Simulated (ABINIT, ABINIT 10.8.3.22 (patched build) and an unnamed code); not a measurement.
# H4C (I-43m): Bethe-Salpeter spectra with ABINIT

Wanted: excitons and ε₂ of H4C (I-43m), with cost.

Calculated with ABINIT 10.8.3.22 (patched build) and the unnamed code; LDA and many-body steps on it, plane waves.

Most raw output is cut from this account.

## Step 1: The structure

Symmetry: I-43m, No. 217, cubic system. The conventional cell has a = 4.958 Å, b = 4.958 Å, c = 4.958 Å, α = 90.00°, β = 90.00°, γ = 90.00°. Nearest to H lie 1 C at 1.09 Å. C has 4 H at 1.09 Å nearest. Farther neighbours are not listed.

The cell and positions are those that the Materials Project relaxed with its own functionals (PBE, PBE+U or r2SCAN), kept fixed.

## Step 2: Empty states on the mesh, 4×4×4 mesh, 37 bands

This step: ABINIT 10.8.3.22 (patched build); DFT, LDA, plane waves, norm-conserving pseudopotentials.

The sums over transitions need many empty states on a uniform mesh; this step solves for them.

The input, run.abi:

```
acell 3*1.0 Angstrom
rprim 
  -2.478924680900 2.478924680900 2.478924680900
  2.478924680900 -2.478924680900 2.478924680900
  2.478924680900 2.478924680900 -2.478924680900
ntypat 2
znucl 1 6
natom 5
typat 1 1 1 1 2
xred 
  0.000000000000 0.000000000000 0.746312870000
  0.746312870000 0.000000000000 0.000000000000
  0.000000000000 0.746312870000 0.000000000000
  0.253687130000 0.253687130000 0.253687130000
  0.000000000000 0.000000000000 0.000000000000
pp_dirpath "pseudos"
pseudos "H.upf, C.upf"
ecut 37
ngkpt 4 4 4
nshiftk 1
shiftk 0 0 0
kptopt 1
chksymbreak 0
iscf -2
irdden 1
istwfk *1
nband 37
nbdbuf 4
tolwfr 1e-09
nstep 60
prtvol 0
indata_prefix "in"
outdata_prefix "out"
tmpdata_prefix "tmp"
```

Launch:

```bash
$ abinit run.abi > log
```

Numbers from this step:

```yaml
gap: 7.292 eV
k_of_the_valence_top: 0, 0, 0
k_of_the_conduction_bottom: 0, 0, 0
least_direct_gap: 7.292 eV
k_points_computed: 8
lowest_point_of_the_top_converged_band_above_the_valence_top: 34.81 eV
```

On this mesh the gap is 7.292 eV.

The density comes from a self-consistent run that is not shown.

## Step 3: Screening, 4×4×4 mesh, 33 bands, screening to 98 eV

The RPA dielectric matrix is built and inverted for each q.

This step: RPA screening on LDA, plane waves, norm-conserving pseudopotentials.

run.abi, as its differences from that of step 2:

```diff
@@ -23,10 +23,11 @@
 chksymbreak 0
-iscf -2
-irdden 1
 istwfk *1
-nband 37
-nbdbuf 4
-tolwfr 1e-09
-nstep 60
-prtvol 0
+occopt 1
+irdwfk 1
+optdriver 3
+nband 33
+ecuteps 3.6
+inclvkb 2
+awtr 1
+symchi 1
 indata_prefix "in"
```

Launch:

```bash
$ abinit run.abi > log
```

Numbers from this step:

```
ε∞ with local fields, on this mesh, along the program's q direction : 1.609
the same without local fields                                       : 1.812
plasma frequency                                                    : 13.45 eV
plane waves in the screening matrix                                 : 141
```

Local fields lower ε∞ by 11 %.

## Step 4: Self-energy, 4×4×4 mesh, 33 bands, screening to 98 eV

The self-energy is evaluated for the states that the input lists, and the levels follow from it, in one-shot runs by the linearised quasiparticle equation.

This step: G0W0 on LDA, plane waves, norm-conserving pseudopotentials.

run.abi, as its differences from that of step 3:

```diff
@@ -26,8 +26,15 @@
 irdwfk 1
-optdriver 3
+optdriver 4
 nband 33
+gwcalctyp 0
+ecutsigx 37
+symsigma 1
+nkptgw 1
+kptgw 
+  0.0000000000 0.0000000000 0.0000000000
+bdgw 
+  2 8
 ecuteps 3.6
-inclvkb 2
-awtr 1
-symchi 1
+irdscr 1
+ppmodel 1
 indata_prefix "in"
```

Launch:

```bash
$ abinit run.abi > log
```

Numbers from this step:

```
G0W0 gap on the points computed              : 11.62 eV
starting gap on the mesh                     : 7.292 eV
k of the valence top                         : 0, 0, 0
k of the conduction bottom                   : 0, 0, 0
least direct G0W0 gap on the computed points : 11.62 eV
```

The gap on the mesh goes from 7.29 eV to 11.62 eV, a correction of +4.32 eV.

The gap opens by 4.325 eV; the next steps shift the empty bands rigidly by 4.325 eV.

## Step 5: Excitons

Optical absorption needs the electron-hole interaction, solved here in a basis of vertical transitions on the mesh.

This step: Bethe-Salpeter equation on LDA with a scissors shift, plane waves, norm-conserving pseudopotentials.

run.abi, as its differences from that of step 4:

```diff
@@ -26,15 +26,17 @@
 irdwfk 1
-optdriver 4
-nband 33
-gwcalctyp 0
-ecutsigx 37
-symsigma 1
-nkptgw 1
-kptgw 
-  0.0000000000 0.0000000000 0.0000000000
-bdgw 
-  2 8
+optdriver 99
+bs_calctype 1
+mbpt_sciss 4.325 eV
+bs_loband 2
+nband 8
+bs_exchange_term 1
+bs_coulomb_term 11
+bs_coupling 0
+bs_algorithm 1
+bs_freq_mesh 0 18 0.1 eV
+zcut 0.15 eV
 ecuteps 3.6
+ecutwfn 18.5
+inclvkb 2
 irdscr 1
-ppmodel 1
 indata_prefix "in"
```

Launch:

```bash
$ abinit run.abi > log
```

This step gave:

| Property | Result |
| --- | --- |
| direct gap of the transition levels | 11.62 eV |
| transitions in the window | 768 |
| first strong exciton (over a fiftieth of the strongest listed) | 9.447 eV |
| lowest state | 9.447 eV |
| binding of the lowest state below the direct gap | 2.170 eV |
| Coulomb term of one mesh cell | 1.615 eV |

The binding is 1.3 times the screened Coulomb term of one mesh cell (1.61 eV), so it is not shown settled.

The lowest state lies at 9.447 eV, 2.170 eV under the direct gap.

Lines within 3 meV are set at the lowest of them, and the highest group, which the list may cut short, is left out. Lines of the exciton spectrum (strongest = 100):

| position (eV) | lines merged | oscillator strength, relative |
| --- | --- | --- |
| 9.447 | 1 | 99 |
| 9.455 | 1 | 100 |
| 9.488 | 1 | 83 |
| 10.444 | 1 | 32 |
| 10.454 | 1 | 31 |
| 10.483 | 1 | 25 |
| 10.694 | 1 | 0.1 |
| 10.700 | 1 | 0.1 |
| 10.742 | 3 | 0.0 |
| 10.867 | 1 | 1.5 |
| 10.891 | 1 | 0.8 |
| 10.895 | 1 | 0.8 |
| 11.045 | 1 | 0.1 |

The ε₂ has structure finer than the step of the table below, so its rows give means over 0.5 eV, whole bins alone (the curve runs from 0 to 18 eV). Peaks (eV: height): BSE 9.50: 3.23, 10.50: 1.15, 11.60: 2.47, 13.50: 2.68, 15.10: 1.25; no electron-hole interaction 12.60: 1.36, 13.90: 2.54, 15.40: 4.19, 16.70: 2.23; Kohn-Sham, no shift 8.30: 1.35, 9.60: 2.57, 11.00: 4.30, 12.30: 2.21.

Mean over the three Cartesian directions of q; broadening 0.15 eV; transition window only. Limits: finite bands, cutoff and mesh; exciton not shown settled in the k mesh. The ε₂ by photon energy; means over each step:

```csv
photon energy (eV),BSE,no electron-hole interaction,"Kohn-Sham, no shift"
0.5,5.4e-4,2.8e-4,7.8e-4
1.0,0.00110,5.4e-4,0.00156
1.5,0.00170,8.3e-4,0.00242
2.0,0.00234,0.00112,0.00332
2.5,0.00303,0.00143,0.00439
3.0,0.00381,0.00177,0.00558
3.5,0.00470,0.00214,0.00702
4.0,0.00579,0.00252,0.00881
4.5,0.00710,0.00300,0.0111
5.0,0.00871,0.00350,0.0141
5.5,0.0108,0.00404,0.0186
6.0,0.0136,0.00468,0.0257
6.5,0.0176,0.00546,0.0405
7.0,0.0237,0.00640,0.121
7.5,0.0341,0.00753,0.202
8.0,0.0548,0.00895,0.578
8.5,0.112,0.0108,0.820
9.0,0.485,0.0132,0.581
9.5,2.10,0.0166,1.89
10.0,0.512,0.0216,0.973
10.5,0.819,0.0303,1.18
11.0,0.464,0.0524,3.56
11.5,1.64,0.186,3.01
12.0,1.60,0.201,1.67
12.5,1.44,0.909,1.77
13.0,1.89,0.543,0.757
13.5,2.48,0.973,0.656
14.0,1.82,1.83,0.421
14.5,0.680,0.749,0.418
15.0,0.988,1.98,0.420
15.5,0.711,3.72,0.205
16.0,0.433,2.40,0.0943
16.5,0.293,1.82,0.0416
17.0,0.206,1.40,0.0223
17.5,0.259,0.562,0.0163
```

## Step 6: Triplet (no exchange term)

run.abi, as its differences from that of step 5:

```diff
@@ -30,4 +30,4 @@
 bs_loband 2
-nband 8
-bs_exchange_term 1
+nband 6
+bs_exchange_term 0
 bs_coulomb_term 11
@@ -35,3 +35,3 @@
 bs_algorithm 1
-bs_freq_mesh 0 18 0.1 eV
+bs_freq_mesh 0 16 0.1 eV
 zcut 0.15 eV
```

Launch:

```bash
$ abinit run.abi > log
```

The lowest triplet lies at 9.308 eV; without spin-orbit coupling triplets are dark, so no spectrum is read.

## Step 7: Beyond Tamm-Dancoff

run.abi, as its differences from that of step 6:

```diff
@@ -31,5 +31,5 @@
 nband 6
-bs_exchange_term 0
+bs_exchange_term 1
 bs_coulomb_term 11
-bs_coupling 0
+bs_coupling 1
 bs_algorithm 1
```

Launch:

```bash
$ abinit run.abi > log
```

Numbers from this step:

* direct gap of the transition levels: 11.62 eV
* transitions in the window: 384
* lowest state: 9.48 eV
* binding of the lowest state below the direct gap: 2.137 eV
* Coulomb term of one mesh cell: 1.615 eV

The binding is 1.3 times the screened Coulomb term of one mesh cell (1.61 eV), so it is not shown settled.

The lowest state lies at 9.480 eV, 2.137 eV under the direct gap.

## Step 8: RPA with local fields (no direct term)

run.abi, as its differences from that of step 7:

```diff
@@ -30,8 +30,8 @@
 bs_loband 2
-nband 6
+nband 8
 bs_exchange_term 1
-bs_coulomb_term 11
-bs_coupling 1
-bs_algorithm 1
-bs_freq_mesh 0 16 0.1 eV
+bs_coulomb_term 0
+bs_coupling 0
+bs_algorithm 2
+bs_freq_mesh 0 18 0.1 eV
 zcut 0.15 eV
@@ -41,2 +41,4 @@
 irdscr 1
+bs_haydock_niter 300
+bs_haydock_tol -0.02 0
 indata_prefix "in"
```

Launch:

```bash
$ abinit run.abi > log
```

Numbers from this step:

```
direct gap of the transition levels : 11.62 eV
transitions in the window           : 768
```

## Step 9: Dielectric constant by perturbation theory

This step: unnamed code; DFT, LDA, linear response to an electric field, plane waves, PAW.

The response to a uniform field gives ε∞, a yardstick for the screening that GW builds on its mesh.

The input, input.yaml:

```yaml
crystal:
  lattice:
    - [-2.4789246809, 2.4789246809, 2.4789246809]
    - [2.4789246809, -2.4789246809, 2.4789246809]
    - [2.4789246809, 2.4789246809, -2.4789246809]
  atoms:
    - { symbol: H, position: [0.0, 0.0, 0.74631287] }
    - { symbol: H, position: [0.74631287, 0.0, 0.0] }
    - { symbol: H, position: [0.0, 0.74631287, 0.0] }
    - { symbol: H, position: [0.25368713, 0.25368713, 0.25368713] }
    - { symbol: C, position: [0.0, 0.0, 0.0] }
kpoints:
  mp_grid: { grid: [6, 6, 6] }
hamiltonian:
  xc: lda
scf:
  occupations: { method: fixed }
dielectric: {}
```

Launch:

```bash
$ dft run input.yaml --threads 1 --pin off --max-ram 1382MiB --backend cpu --events-out ev --progress --plain --runs-dir out
```

Run time: 6 s. Hardware: 1 thread; peak memory 0.31 GiB.

The field response gives a mean ε∞ of 1.68, which the model screening below takes as its input.

## Step 10: Model screening

This step: ABINIT 10.8.3.22 (patched build); Bethe-Salpeter equation on LDA with a scissors shift, plane waves, norm-conserving pseudopotentials.

run.abi, as its differences from that of step 8:

```diff
@@ -32,3 +32,3 @@
 bs_exchange_term 1
-bs_coulomb_term 0
+bs_coulomb_term 21
 bs_coupling 0
@@ -40,3 +40,4 @@
 inclvkb 2
-irdscr 1
+mdf_epsinf 1.68
+irdden 1
 bs_haydock_niter 300
```

Launch:

```bash
$ abinit run.abi > log
```

Numbers from this step:

```
direct gap of the transition levels : 11.62 eV
transitions in the window           : 768
Coulomb term of one mesh cell       : 1.544 eV
```

The ε₂ has structure finer than the step of the table below, so its rows give means over 0.5 eV, whole bins alone (the curve runs from 0 to 18 eV). Peaks (eV: height): BSE 9.60: 3.43, 10.50: 1.38, 11.70: 2.51, 13.60: 2.74, 15.10: 1.29; no electron-hole interaction 12.60: 1.36, 13.90: 2.54, 15.40: 4.19, 16.70: 2.23; Kohn-Sham, no shift 8.30: 1.35, 9.60: 2.57, 11.00: 4.30, 12.30: 2.21.

Mean over the three Cartesian directions of q; broadening 0.15 eV; transition window only. Limits: finite bands, cutoff and mesh; exciton not shown settled in the k mesh. Table of ε₂ by photon energy; means over each step:

```csv
photon energy (eV),BSE,no electron-hole interaction,"Kohn-Sham, no shift"
0.5,5.1e-4,2.8e-4,7.8e-4
1.0,0.00109,5.4e-4,0.00156
1.5,0.00165,8.3e-4,0.00242
2.0,0.00227,0.00112,0.00332
2.5,0.00294,0.00143,0.00439
3.0,0.00369,0.00177,0.00558
3.5,0.00456,0.00214,0.00702
4.0,0.00559,0.00252,0.00881
4.5,0.00682,0.00300,0.0111
5.0,0.00835,0.00350,0.0141
5.5,0.0103,0.00404,0.0186
6.0,0.0129,0.00468,0.0257
6.5,0.0166,0.00546,0.0405
7.0,0.0220,0.00640,0.121
7.5,0.0309,0.00753,0.202
8.0,0.0478,0.00895,0.578
8.5,0.0892,0.0108,0.820
9.0,0.277,0.0132,0.581
9.5,1.98,0.0166,1.89
10.0,0.786,0.0216,0.973
10.5,0.943,0.0303,1.18
11.0,0.421,0.0524,3.56
11.5,1.32,0.186,3.01
12.0,1.49,0.201,1.67
12.5,1.41,0.909,1.77
13.0,1.83,0.543,0.757
13.5,2.53,0.973,0.656
14.0,2.10,1.83,0.421
14.5,0.834,0.749,0.418
15.0,0.955,1.98,0.420
15.5,0.737,3.72,0.205
16.0,0.445,2.40,0.0943
16.5,0.331,1.82,0.0416
17.0,0.191,1.40,0.0223
17.5,0.257,0.562,0.0163
```

## Step 11: Empty states on the mesh, 4×4×4 mesh, 21 bands

This step: DFT, LDA, plane waves, norm-conserving pseudopotentials.

run.abi, as its differences from that of step 10:

```diff
@@ -20,26 +20,13 @@
 nshiftk 1
-shiftk 0 0 0
-kptopt 1
+shiftk 0.11 0.21 0.31
+kptopt 3
 chksymbreak 0
+iscf -2
+irdden 1
 istwfk *1
-occopt 1
-irdwfk 1
-optdriver 99
-bs_calctype 1
-mbpt_sciss 4.325 eV
-bs_loband 2
-nband 8
-bs_exchange_term 1
-bs_coulomb_term 21
-bs_coupling 0
-bs_algorithm 2
-bs_freq_mesh 0 18 0.1 eV
-zcut 0.15 eV
-ecuteps 3.6
-ecutwfn 18.5
-inclvkb 2
-mdf_epsinf 1.68
-irdden 1
-bs_haydock_niter 300
-bs_haydock_tol -0.02 0
+nband 21
+nbdbuf 4
+tolwfr 1e-09
+nstep 60
+prtvol 0
 indata_prefix "in"
```

Launch:

```bash
$ abinit run.abi > log
```

Numbers from this step:

```
gap                                                           : 7.591 eV
k of the valence top                                          : 0.0275, 0.0525, 0.0775
k of the conduction bottom                                    : 0.0275, 0.0525, 0.0775
least direct gap                                              : 7.591 eV
k points computed                                             : 64
lowest point of the top converged band, above the valence top : 22.40 eV
```

On this mesh the gap is 7.591 eV.

## Step 12: Shifted k mesh (4×4×4)

This step: Bethe-Salpeter equation on LDA with a scissors shift, plane waves, norm-conserving pseudopotentials.

run.abi, as its differences from that of step 11:

```diff
@@ -23,10 +23,23 @@
 chksymbreak 0
-iscf -2
+istwfk *1
+occopt 1
+irdwfk 1
+optdriver 99
+bs_calctype 1
+mbpt_sciss 4.325 eV
+bs_loband 2
+nband 7
+bs_exchange_term 1
+bs_coulomb_term 21
+bs_coupling 0
+bs_algorithm 2
+bs_freq_mesh 0 18 0.1 eV
+zcut 0.15 eV
+ecuteps 3
+ecutwfn 18.5
+inclvkb 2
+mdf_epsinf 1.68
 irdden 1
-istwfk *1
-nband 21
-nbdbuf 4
-tolwfr 1e-09
-nstep 60
-prtvol 0
+bs_haydock_niter 300
+bs_haydock_tol -0.02 0
 indata_prefix "in"
```

Launch:

```bash
$ abinit run.abi > log
```

Numbers from this step:

| Quantity | Value |
| --- | --- |
| direct gap of the transition levels | 11.92 eV |
| transitions in the window | 576 |
| Coulomb term of one mesh cell | 1.544 eV |

## Step 13: Empty states on the mesh, 6×6×6 mesh, 21 bands

This step: DFT, LDA, plane waves, norm-conserving pseudopotentials.

run.abi, as its differences from that of step 12:

```diff
@@ -18,3 +18,3 @@
 ecut 37
-ngkpt 4 4 4
+ngkpt 6 6 6
 nshiftk 1
@@ -23,23 +23,10 @@
 chksymbreak 0
+iscf -2
+irdden 1
 istwfk *1
-occopt 1
-irdwfk 1
-optdriver 99
-bs_calctype 1
-mbpt_sciss 4.325 eV
-bs_loband 2
-nband 7
-bs_exchange_term 1
-bs_coulomb_term 21
-bs_coupling 0
-bs_algorithm 2
-bs_freq_mesh 0 18 0.1 eV
-zcut 0.15 eV
-ecuteps 3
-ecutwfn 18.5
-inclvkb 2
-mdf_epsinf 1.68
-irdden 1
-bs_haydock_niter 300
-bs_haydock_tol -0.02 0
+nband 21
+nbdbuf 4
+tolwfr 1e-09
+nstep 60
+prtvol 0
 indata_prefix "in"
```

Launch:

```bash
$ abinit run.abi > log
```

This step gave:

```yaml
gap: 7.428 eV
k_of_the_valence_top: 0.0183, 0.035, 0.0517
k_of_the_conduction_bottom: 0.0183, 0.035, 0.0517
least_direct_gap: 7.428 eV
k_points_computed: 216
lowest_point_of_the_top_converged_band_above_the_valence_top: 22.16 eV
```

On this mesh the gap is 7.428 eV.

## Step 14: Denser, shifted k mesh (6×6×6)

This step: Bethe-Salpeter equation on LDA with a scissors shift, plane waves, norm-conserving pseudopotentials.

run.abi, as its differences from that of step 13:

```diff
@@ -23,10 +23,23 @@
 chksymbreak 0
-iscf -2
+istwfk *1
+occopt 1
+irdwfk 1
+optdriver 99
+bs_calctype 1
+mbpt_sciss 4.325 eV
+bs_loband 2
+nband 8
+bs_exchange_term 1
+bs_coulomb_term 21
+bs_coupling 0
+bs_algorithm 2
+bs_freq_mesh 0 18 0.1 eV
+zcut 0.15 eV
+ecuteps 3
+ecutwfn 18.5
+inclvkb 2
+mdf_epsinf 1.68
 irdden 1
-istwfk *1
-nband 21
-nbdbuf 4
-tolwfr 1e-09
-nstep 60
-prtvol 0
+bs_haydock_niter 300
+bs_haydock_tol -0.02 0
 indata_prefix "in"
```

Launch:

```bash
$ abinit run.abi > log
```

This step gave:

| Property | Result |
| --- | --- |
| direct gap of the transition levels | 11.75 eV |
| transitions in the window | 2592 |
| Coulomb term of one mesh cell | 1.030 eV |

## Step 15: First band above the last

run.abi, as its differences from that of step 14:

```diff
@@ -18,6 +18,6 @@
 ecut 37
-ngkpt 6 6 6
+ngkpt 4 4 4
 nshiftk 1
-shiftk 0.11 0.21 0.31
-kptopt 3
+shiftk 0 0 0
+kptopt 1
 chksymbreak 0
@@ -29,17 +29,14 @@
 mbpt_sciss 4.325 eV
-bs_loband 2
-nband 8
+bs_loband 7
+nband 6
 bs_exchange_term 1
-bs_coulomb_term 21
+bs_coulomb_term 11
 bs_coupling 0
-bs_algorithm 2
-bs_freq_mesh 0 18 0.1 eV
+bs_algorithm 1
+bs_freq_mesh 0 15 0.1 eV
 zcut 0.15 eV
-ecuteps 3
+ecuteps 3.6
 ecutwfn 18.5
 inclvkb 2
-mdf_epsinf 1.68
-irdden 1
-bs_haydock_niter 300
-bs_haydock_tol -0.02 0
+irdscr 1
 indata_prefix "in"
```

Launch:

```bash
$ abinit run.abi > log
```

The run stopped with an error.

The program's words: Wrong number of transitions: my_hsize= 0

The fault put into this input: a window without a filled band.

## Step 16: The runs together

```csv
run,mesh,transitions,broadening (eV),direct gap (eV),lowest state (eV),binding (eV),mesh cell's term (eV),tallest peak (eV),height
excitons,4×4×4,768,0.15,11.617,9.447,2.170,1.615,9.50,3.23
triplet (no exchange term),4×4×4,384,0.15,11.617,9.308,2.309,1.615,-,-
beyond Tamm-Dancoff,4×4×4,384,0.15,11.617,9.480,2.137,1.615,9.50,2.70
RPA with local fields (no direct term),4×4×4,768,0.15,11.617,-,-,-,17.20,3.32
model screening,4×4×4,768,0.15,11.617,-,-,1.544,9.60,3.43
shifted k mesh (4×4×4),4×4×4,576,0.15,11.916,-,-,1.544,9.50,4.83
"denser, shifted k mesh (6×6×6)",6×6×6,2592,0.15,11.753,-,-,1.030,9.50,5.18
```

## Step 17: Summary of results

```
excitons                               : lowest state 9.447 eV (not settled in the k mesh)
triplet (no exchange term)             : lowest state 9.308 eV (not settled in the k mesh)
beyond Tamm-Dancoff                    : lowest state 9.480 eV (not settled in the k mesh)
RPA with local fields (no direct term) : tallest peak 17.2 eV
model screening                        : tallest peak 9.6 eV
shifted k mesh (4×4×4)                 : tallest peak 9.5 eV
denser, shifted k mesh (6×6×6)         : tallest peak 9.5 eV
```

**Reading.** On the 4×4×4 mesh the lowest exciton lies at 9.447 eV, 2.170 eV below the direct gap; one cell of the mesh carries a screened Coulomb term of 1.61 eV, so this binding is not shown settled. Triplet (no exchange term), against «excitons (4×4×4)»: the lowest state moves by −0.139 eV (keys changed: nband, bs_exchange_term and bs_freq_mesh). Triplets are dark. Beyond Tamm-Dancoff, against «excitons (4×4×4)»: the lowest state moves by +0.033 eV (keys changed: nband, bs_coupling and bs_freq_mesh). RPA with local fields (no direct term), against «excitons (4×4×4)»: the tallest peak goes from 9.50 eV to 17.20 eV (keys changed: bs_coulomb_term, bs_algorithm, bs_haydock_niter and bs_haydock_tol). Model screening, against «excitons (4×4×4)»: the tallest peak goes from 9.50 eV to 9.60 eV (keys changed: bs_coulomb_term, bs_algorithm, irdscr, mdf_epsinf, irdden, bs_haydock_niter and bs_haydock_tol). Shifted k mesh (4×4×4), against «model screening (4×4×4)»: the tallest peak goes from 9.60 eV to 9.50 eV (keys changed: shiftk, kptopt, nband and ecuteps). Denser, shifted k mesh (6×6×6), against «shifted k mesh (4×4×4)»: the tallest peak stays (keys changed: ngkpt, nband and the band window). For «beyond Tamm-Dancoff» the program prints the energy to 0.01 eV alone, so further digits and smaller shifts mean nothing. A rigid shift treats all transitions alike. In the G0W0 table the openings from the upper filled bands to the empty bands at the same k run from +4.32 to +5.19 eV (median +5.19), where the shift is +4.33 eV, so peaks stand off by such differences. Lines within a few meV of each other can be one level split by numerical noise, or distinct levels. Screening is static and electronic alone, and only transitions inside the band window count.

[Paths, hosts, dates, memory and timing lines, banners, echoed tables and standing remarks are left out of the program output.]

[Logs are printed without paths, hosts, clocks, repeated set-up lines and the standing remarks that a program may print on its own settings, such as how far it seeks lower states.]

[Runs of the session that timed out or met a known fault of the program may be left out.]

[Hosts, paths, dates, database ids (printed as entryN), source tags and the programs' standing remarks are cut or masked in the printed files.]

[G0W0 gaps are taken among the corrected bands and points alone; a level outside them can change the order at an edge.]

[Where the unnamed code stands beside ABINIT at settings called matched, ABINIT's density can come from a denser mesh and the files from another edition; pairs whose starting gaps differed by over 0.03 eV were left out, so agreement reads better than it is.]
